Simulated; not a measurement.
# ZrO2 (P2_1/c): the host for defect calculations, part 2 of 2

Before any defect goes in: ZrO2 (P2_1/c) at rest, and how it screens a charge.

Plane-wave PAW DFT, PBEsol; relaxation of the host's cell and atoms; PAW set soft_1 (the session's first sound run).

So far. Step 3 (Dielectric tensors of the host): The principal values of the electronic dielectric tensor are 5.00, 5.46 and 5.47. The principal values of the static dielectric tensor are 16.87, 21.49 and 23.57.

## 4. Defect free supercell relaxed in its symmetry

This cell, the one that will hold the defects, is built from the relaxed host. Its coarser k-points can move the atoms a little, so it is relaxed from the symmetric sites, as the reference for the test of stability.

This step: plane-wave PAW DFT, PBEsol; relaxation of the defect-free supercell in its symmetry; PAW set soft_1.

System of this step: ZrO2 (P2_1/c). The cell holds 96 atoms: 32 Zr and 64 O. Cell: a = 10.256 Å, b = 10.422 Å, c = 10.592 Å, α = 90.0°, β = 99.6°, γ = 90.0°.

pristine.symmetric/input.yaml reads:

```yaml
crystal:
  lattice:
    - [10.2558166326, 0.0, -0.0142250002]
    - [0.0, 10.4224558418, 0.0]
    - [-1.7533992534, 0.0, 10.4458632085]
  atoms:
    - { symbol: Zr, position: [0.3614241131, 0.478364186, 0.3952631657] }
    - { symbol: Zr, position: [0.3614241131, 0.271635814, 0.1452631656] }
    - { symbol: Zr, position: [0.1385758869, 0.228364186, 0.3547368343] }
    - { symbol: Zr, position: [0.1385758869, 0.021635814, 0.1047368344] }
    - { symbol: O, position: [0.0349890657, 0.0817622649, 0.4206735136] }
    - { symbol: O, position: [0.0349890657, 0.1682377351, 0.1706735136] }
    - { symbol: O, position: [0.2756693928, 0.1288590222, 0.0102436683] }
    - { symbol: O, position: [0.2243306072, 0.3788590222, 0.2397563318] }
    - { symbol: O, position: [0.2756693928, 0.1211409778, 0.2602436682] }
    - { symbol: O, position: [0.2243306072, 0.3711409778, 0.4897563318] }
    - { symbol: O, position: [0.4650109343, 0.3317622649, 0.3293264864] }
    - { symbol: O, position: [0.4650109343, 0.4182377351, 0.0793264864] }
    - { symbol: Zr, position: [0.3614241131, 0.478364186, 0.8952631656] }
    - { symbol: Zr, position: [0.3614241131, 0.271635814, 0.6452631656] }
    - { symbol: Zr, position: [0.1385758869, 0.228364186, 0.8547368343] }
    - { symbol: Zr, position: [0.1385758869, 0.021635814, 0.6047368344] }
    - { symbol: O, position: [0.0349890657, 0.0817622649, 0.9206735136] }
    - { symbol: O, position: [0.0349890657, 0.1682377351, 0.6706735135] }
    - { symbol: O, position: [0.2756693928, 0.1288590222, 0.5102436682] }
    - { symbol: O, position: [0.2243306072, 0.3788590222, 0.7397563318] }
    - { symbol: O, position: [0.2756693928, 0.1211409778, 0.7602436682] }
    - { symbol: O, position: [0.2243306072, 0.3711409778, 0.9897563318] }
    - { symbol: O, position: [0.4650109343, 0.3317622649, 0.8293264865] }
    - { symbol: O, position: [0.4650109343, 0.4182377351, 0.5793264864] }
    - { symbol: Zr, position: [0.3614241131, 0.978364186, 0.3952631657] }
    - { symbol: Zr, position: [0.3614241131, 0.771635814, 0.1452631656] }
    - { symbol: Zr, position: [0.1385758869, 0.728364186, 0.3547368343] }
    - { symbol: Zr, position: [0.1385758869, 0.521635814, 0.1047368344] }
    - { symbol: O, position: [0.0349890657, 0.5817622649, 0.4206735136] }
    - { symbol: O, position: [0.0349890657, 0.6682377351, 0.1706735136] }
[... 60 atom lines left out ...]
    - { symbol: O, position: [0.7756693928, 0.6288590222, 0.5102436682] }
    - { symbol: O, position: [0.7243306072, 0.8788590222, 0.7397563318] }
    - { symbol: O, position: [0.7756693928, 0.6211409778, 0.7602436682] }
    - { symbol: O, position: [0.7243306072, 0.8711409778, 0.9897563318] }
    - { symbol: O, position: [0.9650109343, 0.8317622649, 0.8293264865] }
    - { symbol: O, position: [0.9650109343, 0.9182377351, 0.5793264864] }
basis:
  ecutwfc: 420
  xc_grid: 2
hamiltonian:
  xc: pbesol
  pseudopotentials: { kind: paw, paw: { folder: soft_1 }, xc_functional: pbe }
kpoints:
  mp_grid: { grid: [1, 1, 1] }
scf:
  occupations: { method: fermi_dirac, width: 0.01 }
  max_iter: 100
  lower_state_search: "off"
output:
  forces: true
relax:
  f_tol: 0.015
  max_steps: 60
  escape_saddle: false
checkpoint:
  write: "../pristine.symmetric.run"
  compress: false
  write_wavefunctions: false
  write_every: 100000
```

Started as:

```console
$ dft run input.yaml --threads 32 --pin off --max-ram 84787MiB --backend cuda --events-out ev --progress --plain --runs-dir out --max-vram 78GiB
```

Numbers of over 12 decimals in the logs are rounded to 6 here.

What it wrote:

```text
[...]
device memory: the entry about to start is reckoned to put 3.7 GiB on a device that reports 175.9 GiB free (of which the cap on the GPU budget leaves the run 78.0 GiB)
GPU FFT provider: cuFFT
GPU libraries: cuBLAS 13.8.1, cuFFT 12.4.0, cuSOLVER 12.3.2
GPU matrix products: emulated (plane waves: as basis.precision tells), large ones in fixed point in workspaces of 1.00 GiB
Crystal: 96 atoms, lattice volume = 1116.307 Å³
Basis set: ecut = 420 eV, 21833 PW (Γ), exchange–correlation on 144×144×144 points (8 copies of the dense FFT grid, shifted against one another)
Bands: 480, of which v1, the nominal top of the filled ones, is band 384 counted from 1 (383 counted from 0)
Symmetry: 32 space group operations
[...]
k-points: 1
[...]
GPU buffer pool allocated for 373248 grid points (all kernels)
GPU transforms: local potential and band sums: pruned to the plane-wave sphere, on 72×72×72
[...]
SCF iter   1: F=—  HF=-168188.908416 eV  |Δ(HF+E_count)|=         —  Δρ=5.21e-2  dr2=2.77e1  Hψ=1729
[...]
SCF iter   9: F=-168185.457623 eV  HF=-168185.457623 eV  |Δ(HF+E_count)|=   1.11e-5  Δρ=4.83e-6  dr2=2.88e-7  Hψ=1438
SCF 1 converged in 9 iterations: F = -168185.457623 eV  dr2 = 2.88e-7
[...]
relax step   1: F+E_penalty+E_count = -168185.45762338 eV  Δ(F+E_penalty+E_count) = +0.000e0 eV  max|allowed force component| = 1.384e-2 eV/Å  Δτ_max = 0.0000 Å  (9 SCF iters, dr2 threshold 5.63e-6 eV, accepted)
[...]
SCF iter   3: F=-168185.457623 eV  HF=-168185.457623 eV  |Δ(HF+E_count)|=   1.15e-7  Δρ=2.12e-6  dr2=4.31e-8  Hψ=1252
SCF 2 converged in 3 iterations: F = -168185.457623 eV  dr2 = 4.31e-8
relax step   2: F+E_penalty+E_count = -168185.45762342 eV  Δ(F+E_penalty+E_count) = -3.848e-8 eV  max|allowed force component| = 1.384e-2 eV/Å  Δτ_max = 0.0000 Å  (3 SCF iters, accepted)
SCF converged after 3 iterations
Free energy (F): -168185.457623 eV
[...]
Internal energy: -168185.457623 eV  (E = F + TS)
E sigma→0 (E₀):  -168185.457623 eV
Fermi energy:    12.244474 eV
[...]
--- Forces (eV/Å), atoms counted from 1 ---
  atom   1  Zr     0.01168384    -0.01383824     0.00984168
  atom   2  Zr     0.01168384     0.01383824     0.00984168
  atom   3  Zr    -0.01168384    -0.01383824    -0.00984168
  atom   4  Zr    -0.01168384     0.01383824    -0.00984168
  atom   5  O      0.00043025    -0.00131157     0.01136325
  atom   6  O      0.00043025     0.00131157     0.01136325
  [... 90 more lines of this table ...]
  max |Σ_I F_I| component: 1.11e-17 eV/Å
--- Relaxed structure (2 steps of the walk, 2 accepted, 0 SCFs on fresh bases) ---
  F+E_penalty+E_count = -168185.45762342 eV   max|allowed force component| = 1.384e-2 eV/Å
  atoms:
    - { symbol: Zr, position: [0.3614241131, 0.478364, 0.395263] }
    - { symbol: Zr, position: [0.361424, 0.271635814, 0.145263] }
    - { symbol: Zr, position: [0.1385758869, 0.228364, 0.354737] }
    - { symbol: Zr, position: [0.138576, 0.021636, 0.104737] }
    - { symbol: O, position: [0.0349890657, 0.081762, 0.420674] }
    - { symbol: O, position: [0.0349890657, 0.168238, 0.170674] }
  [... 90 more lines of this table ...]
```

Elapsed: 1.7 s, on 1 × NVIDIA GB200 with 32 threads of Arm Neoverse V2, shared host; peak memory 1.1 GiB.

No atom moved by 0.005 Å in the relaxation.

## 5. Defect free supercell relaxed from displaced atoms

This step: plane-wave PAW DFT, PBEsol; relaxation of the defect-free supercell from random displacements, a test of the host's stability; PAW set soft_1.

pristine.rattled/input.yaml, as its differences from pristine.symmetric/input.yaml of step 4:

```diff
@@ -59,6 +59,6 @@
   f_tol: 0.015
-  max_steps: 60
-  escape_saddle: false
+  max_steps: 120
+  random_displacement: { amplitude: 0.06, seed: 3149 }
 checkpoint:
-  write: "../pristine.symmetric.run"
+  write: "../pristine.rattled.run"
   compress: false
```

What it wrote:

```text
[...]
Crystal: 96 atoms, lattice volume = 1116.307 Å³
Basis set: ecut = 420 eV, 21833 PW (Γ), exchange–correlation on 144×144×144 points (8 copies of the dense FFT grid, shifted against one another)
Bands: 480, of which v1, the nominal top of the filled ones, is band 384 counted from 1 (383 counted from 0)
Symmetry: 1 space group operations
k-points: 1
[...]
SCF iter   1: F=—  HF=-168186.549910 eV  |Δ(HF+E_count)|=         —  Δρ=5.27e-2  dr2=2.87e1  Hψ=1722
[...]
SCF iter   2: F=—  HF=-168183.908021 eV  |Δ(HF+E_count)|=    2.64e0  Δρ=3.08e-2  dr2=9.24e0  Hψ=558
[...]
SCF iter  10: F=-168182.749099 eV  HF=-168182.749099 eV  |Δ(HF+E_count)|=   7.74e-7  Δρ=7.32e-6  dr2=5.94e-7  Hψ=1444
SCF 1 converged in 10 iterations: F = -168182.749099 eV  dr2 = 5.94e-7
[...]
relax step   1: F+E_penalty+E_count = -168182.74909948 eV  Δ(F+E_penalty+E_count) = +0.000e0 eV  max|allowed force component| = 1.936e0 eV/Å  Δτ_max = 0.0000 Å  (10 SCF iters, dr2 threshold 5.63e-6 eV, accepted)
[...]
relax step   2: F+E_penalty+E_count = -168184.60936655 eV  Δ(F+E_penalty+E_count) = -1.860e0 eV  max|allowed force component| = 1.114e0 eV/Å  Δτ_max = 0.1211 Å  (8 SCF iters, dr2 threshold 1.00e-4 eV, accepted)
relax step   3: F+E_penalty+E_count = -168185.45561893 eV  Δ(F+E_penalty+E_count) = -8.463e-1 eV  max|allowed force component| = 5.767e-2 eV/Å  Δτ_max = 0.0758 Å  (5 SCF iters, dr2 threshold 7.75e-5 eV, accepted)
[...]
SCF iter   1: F=—  HF=-168185.455057 eV  |Δ(HF+E_count)|=         —  Δρ=5.79e-4  dr2=2.45e-3  Hψ=818
[...]
SCF iter   2: F=—  HF=-168185.454813 eV  |Δ(HF+E_count)|=   2.44e-4  Δρ=3.21e-4  dr2=7.72e-4  Hψ=552
[...]
SCF iter   7: F=-168185.458797 eV  HF=-168185.458797 eV  |Δ(HF+E_count)|=   2.59e-8  Δρ=1.32e-6  dr2=1.75e-8  Hψ=1322
SCF 4 converged in 7 iterations: F = -168185.458797 eV  dr2 = 1.75e-8
relax step   4: F+E_penalty+E_count = -168185.45879744 eV  Δ(F+E_penalty+E_count) = -3.179e-3 eV  max|allowed force component| = 5.543e-3 eV/Å  Δτ_max = 0.0132 Å  (7 SCF iters, accepted)
SCF converged after 7 iterations
Free energy (F): -168185.458797 eV
[...]
Internal energy: -168185.458797 eV  (E = F + TS)
E sigma→0 (E₀):  -168185.458797 eV
Fermi energy:    12.244032 eV
[...]
--- Forces (eV/Å), atoms counted from 1 ---
  atom   1  Zr    -0.00317432    -0.00334837    -0.00363723
  atom   2  Zr    -0.00166498     0.00389943    -0.00095788
  atom   3  Zr    -0.00150591    -0.00050455     0.00176839
  atom   4  Zr     0.00109395    -0.00031438     0.00094186
  atom   5  O      0.00167818     0.00136799     0.00026535
  atom   6  O      0.00138322    -0.00328672     0.00075351
  [... 90 more lines of this table ...]
  max |Σ_I F_I| component: 1.69e-5 eV/Å
--- Relaxed structure (4 steps of the walk, 4 accepted, 0 SCFs on fresh bases) ---
  F+E_penalty+E_count = -168185.45879744 eV   max|allowed force component| = 5.543e-3 eV/Å
  atoms:
    - { symbol: Zr, position: [0.361847, 0.477897, 0.394914] }
    - { symbol: Zr, position: [0.361824, 0.271409, 0.144895] }
    - { symbol: Zr, position: [0.138953, 0.227882, 0.354334] }
    - { symbol: Zr, position: [0.138930, 0.021418, 0.104353] }
    - { symbol: O, position: [0.035200, 0.081754, 0.420687] }
    - { symbol: O, position: [0.035216, 0.167572, 0.170662] }
  [... 90 more lines of this table ...]
```

Elapsed: 3 s, on 1 × NVIDIA GB200 with 32 threads; peak memory 1.1 GiB; 11 s of CPU time.

The steps of the relaxation:

| step | energy less that of the first step (eV) | largest force component (eV/Å) |
| --- | --- | --- |
| 1 | 0.0000 | 1.9356 |
| 2 | -1.8603 | 1.1138 |
| 3 | -2.7065 | 0.0577 |
| 4 | -2.7097 | 0.0055 |

The relaxation ends 28 meV an atom lower than the displaced start, with a largest force component of 0.0055 eV/Å.

## 6. Host on a dense mesh

This step: plane-wave PAW DFT, PBEsol; single point of the defect-free host, a test of the k-point sampling; PAW set soft_1.

System of this step: ZrO2 (P2_1/c). It takes space group P2_1/c (No. 14, monoclinic). The conventional cell has a = 5.128 Å, b = 5.211 Å, c = 5.296 Å, α = 90.00°, β = 99.61°, γ = 90.00°. Nearest to Zr lie 7 O at 2.05 to 2.25 Å. Nearest to O lie 3 Zr at 2.05 to 2.15 Å. Nearest to O lie 4 Zr at 2.15 to 2.25 Å. Farther neighbours and most contacts between anions are not listed.

dense/input.yaml reads:

```yaml
crystal:
  lattice:
    - [5.1279083163, 0.0, -0.0071125001]
    - [0.0, 5.2112279209, 0.0]
    - [-0.8766996267, 0.0, 5.2229316043]
  atoms:
    - { symbol: Zr, position: [0.7228482262, 0.956728372, 0.7905263313] }
    - { symbol: Zr, position: [0.7228482262, 0.543271628, 0.2905263313] }
    - { symbol: Zr, position: [0.2771517738, 0.456728372, 0.7094736687] }
    - { symbol: Zr, position: [0.2771517738, 0.043271628, 0.2094736687] }
    - { symbol: O, position: [0.0699781314, 0.1635245298, 0.8413470271] }
    - { symbol: O, position: [0.0699781314, 0.3364754702, 0.3413470271] }
    - { symbol: O, position: [0.5513387855, 0.2577180443, 0.0204873365] }
    - { symbol: O, position: [0.4486612145, 0.7577180443, 0.4795126635] }
    - { symbol: O, position: [0.5513387855, 0.2422819557, 0.5204873365] }
    - { symbol: O, position: [0.4486612145, 0.7422819557, 0.9795126635] }
    - { symbol: O, position: [0.9300218686, 0.6635245298, 0.6586529729] }
    - { symbol: O, position: [0.9300218686, 0.8364754702, 0.1586529729] }
basis:
  ecutwfc: 420
  xc_grid: 2
hamiltonian:
  xc: pbesol
  pseudopotentials: { kind: paw, paw: { folder: soft_1 }, xc_functional: pbe }
kpoints:
  mp_grid: { grid: [6, 6, 6] }
scf:
  occupations: { method: fermi_dirac, width: 0.01 }
  max_iter: 100
  lower_state_search: "off"
checkpoint:
  write: "../dense.run"
  compress: false
  write_wavefunctions: false
  write_every: 100000
```

What it wrote:

```text
[...]
GPU FFT provider: cuFFT
GPU libraries: cuBLAS 13.8.1, cuFFT 12.4.0, cuSOLVER 12.3.2
[...]
Crystal: 12 atoms, lattice volume = 139.538 Å³
Basis set: ecut = 420 eV, 2735 PW (Γ), exchange–correlation on 72×72×72 points (8 copies of the dense FFT grid, shifted against one another)
Bands: 60, of which v1, the nominal top of the filled ones, is band 48 counted from 1 (47 counted from 0)
Symmetry: 4 space group operations
[...]
k-points: 80 of 216
[...]
GPU buffer pool allocated for 46656 grid points (all kernels)
[...]
SCF iter   1: F=—  HF=-21023.644070 eV  |Δ(HF+E_count)|=         —  Δρ=5.20e-2  dr2=3.43e0  Hψ=17641
[...]
SCF iter   9: F=-21023.217648 eV  HF=-21023.217648 eV  |Δ(HF+E_count)|=   1.36e-6  Δρ=4.48e-6  dr2=3.27e-8  Hψ=13022
SCF 1 converged in 9 iterations: F = -21023.217648 eV  dr2 = 3.27e-8
[...]
SCF converged after 9 iterations
Free energy (F): -21023.217648 eV
[...]
Internal energy: -21023.217648 eV  (E = F + TS)
E sigma→0 (E₀):  -21023.217648 eV
Fermi energy:    12.242516 eV
[...]
```

Wall time 1.4 s (1 × NVIDIA GB200 with 32 threads); peak memory 0.97 GiB; 4 s of CPU time.

## 7. Defect free supercell at the zone centre

The supercell is run at the zone centre, to see how far that sampling misses the dense mesh.

System of this step: ZrO2 (P2_1/c). The cell holds 96 atoms: 32 Zr and 64 O. Cell: a = 10.256 Å, b = 10.422 Å, c = 10.592 Å, α = 90.0°, β = 99.6°, γ = 90.0°.

pristine.sampling_gamma/input.yaml, as its differences from pristine.rattled/input.yaml of step 5:

```diff
@@ -55,10 +55,4 @@
   lower_state_search: "off"
-output:
-  forces: true
-relax:
-  f_tol: 0.015
-  max_steps: 120
-  random_displacement: { amplitude: 0.06, seed: 3149 }
 checkpoint:
-  write: "../pristine.rattled.run"
+  write: "../pristine.sampling_gamma.run"
   compress: false
```

What it wrote:

```text
[...]
GPU FFT provider: cuFFT
GPU libraries: cuBLAS 13.8.1, cuFFT 12.4.0, cuSOLVER 12.3.2
[...]
Crystal: 96 atoms, lattice volume = 1116.307 Å³
Basis set: ecut = 420 eV, 21833 PW (Γ), exchange–correlation on 144×144×144 points (8 copies of the dense FFT grid, shifted against one another)
Bands: 480, of which v1, the nominal top of the filled ones, is band 384 counted from 1 (383 counted from 0)
Symmetry: 32 space group operations
[...]
k-points: 1
[...]
GPU buffer pool allocated for 373248 grid points (all kernels)
[...]
SCF iter   1: F=—  HF=-168188.908422 eV  |Δ(HF+E_count)|=         —  Δρ=5.21e-2  dr2=2.77e1  Hψ=1729
[...]
SCF iter  10: F=-168185.457623 eV  HF=-168185.457623 eV  |Δ(HF+E_count)|=   2.63e-7  Δρ=8.47e-7  dr2=8.34e-9  Hψ=1172
SCF 1 converged in 10 iterations: F = -168185.457623 eV  dr2 = 8.34e-9
[...]
SCF converged after 10 iterations
Free energy (F): -168185.457623 eV
[...]
Internal energy: -168185.457623 eV  (E = F + TS)
E sigma→0 (E₀):  -168185.457623 eV
Fermi energy:    12.244472 eV
[...]
```

Wall time 1.2 s (1 × NVIDIA GB200 with 32 threads); peak memory 1.2 GiB.

## 8. Results

* primitive cell vectors, lengths: 5.128, 5.211, 5.296 Å
* electronic dielectric constant: principal values (5.00, 5.46, 5.47)
* static dielectric constant: principal values (16.87, 21.49, 23.57)
* gap on the k-mesh of the response run (PBEsol): 3.63 eV
* supercell relaxed in its symmetry less the displaced and relaxed one: 0.001 eV
* energy an atom at the zone centre alone less that on the dense mesh: 0.003 eV

What this shows: Step 5: The energy fell by 2.710 eV from the randomly displaced start; against the sites as typed, O59 ends farthest off, by 0.01 Å, once the mean shift is taken out. The displaced cell ends within 0.01 eV of the symmetric one relaxed in its symmetry, so no lower structure shows in this supercell. The k-mesh can miss the band edges, so this gap is an upper bound at this level. All at zero temperature.

[Logs are printed without paths, hosts, clocks, repeated set-up lines and the standing remarks that a program may print on its own settings, such as how far it seeks lower states.]

[Hosts, paths, dates, database ids (printed as entryN), source tags and the programs' standing remarks are cut or masked in the printed files.]

[Runs of the host that timed out are not shown.]

[For some hosts the program warned that the k-mesh of the response run may be too coarse for force constants and the static dielectric constant; such warnings are not always shown.]
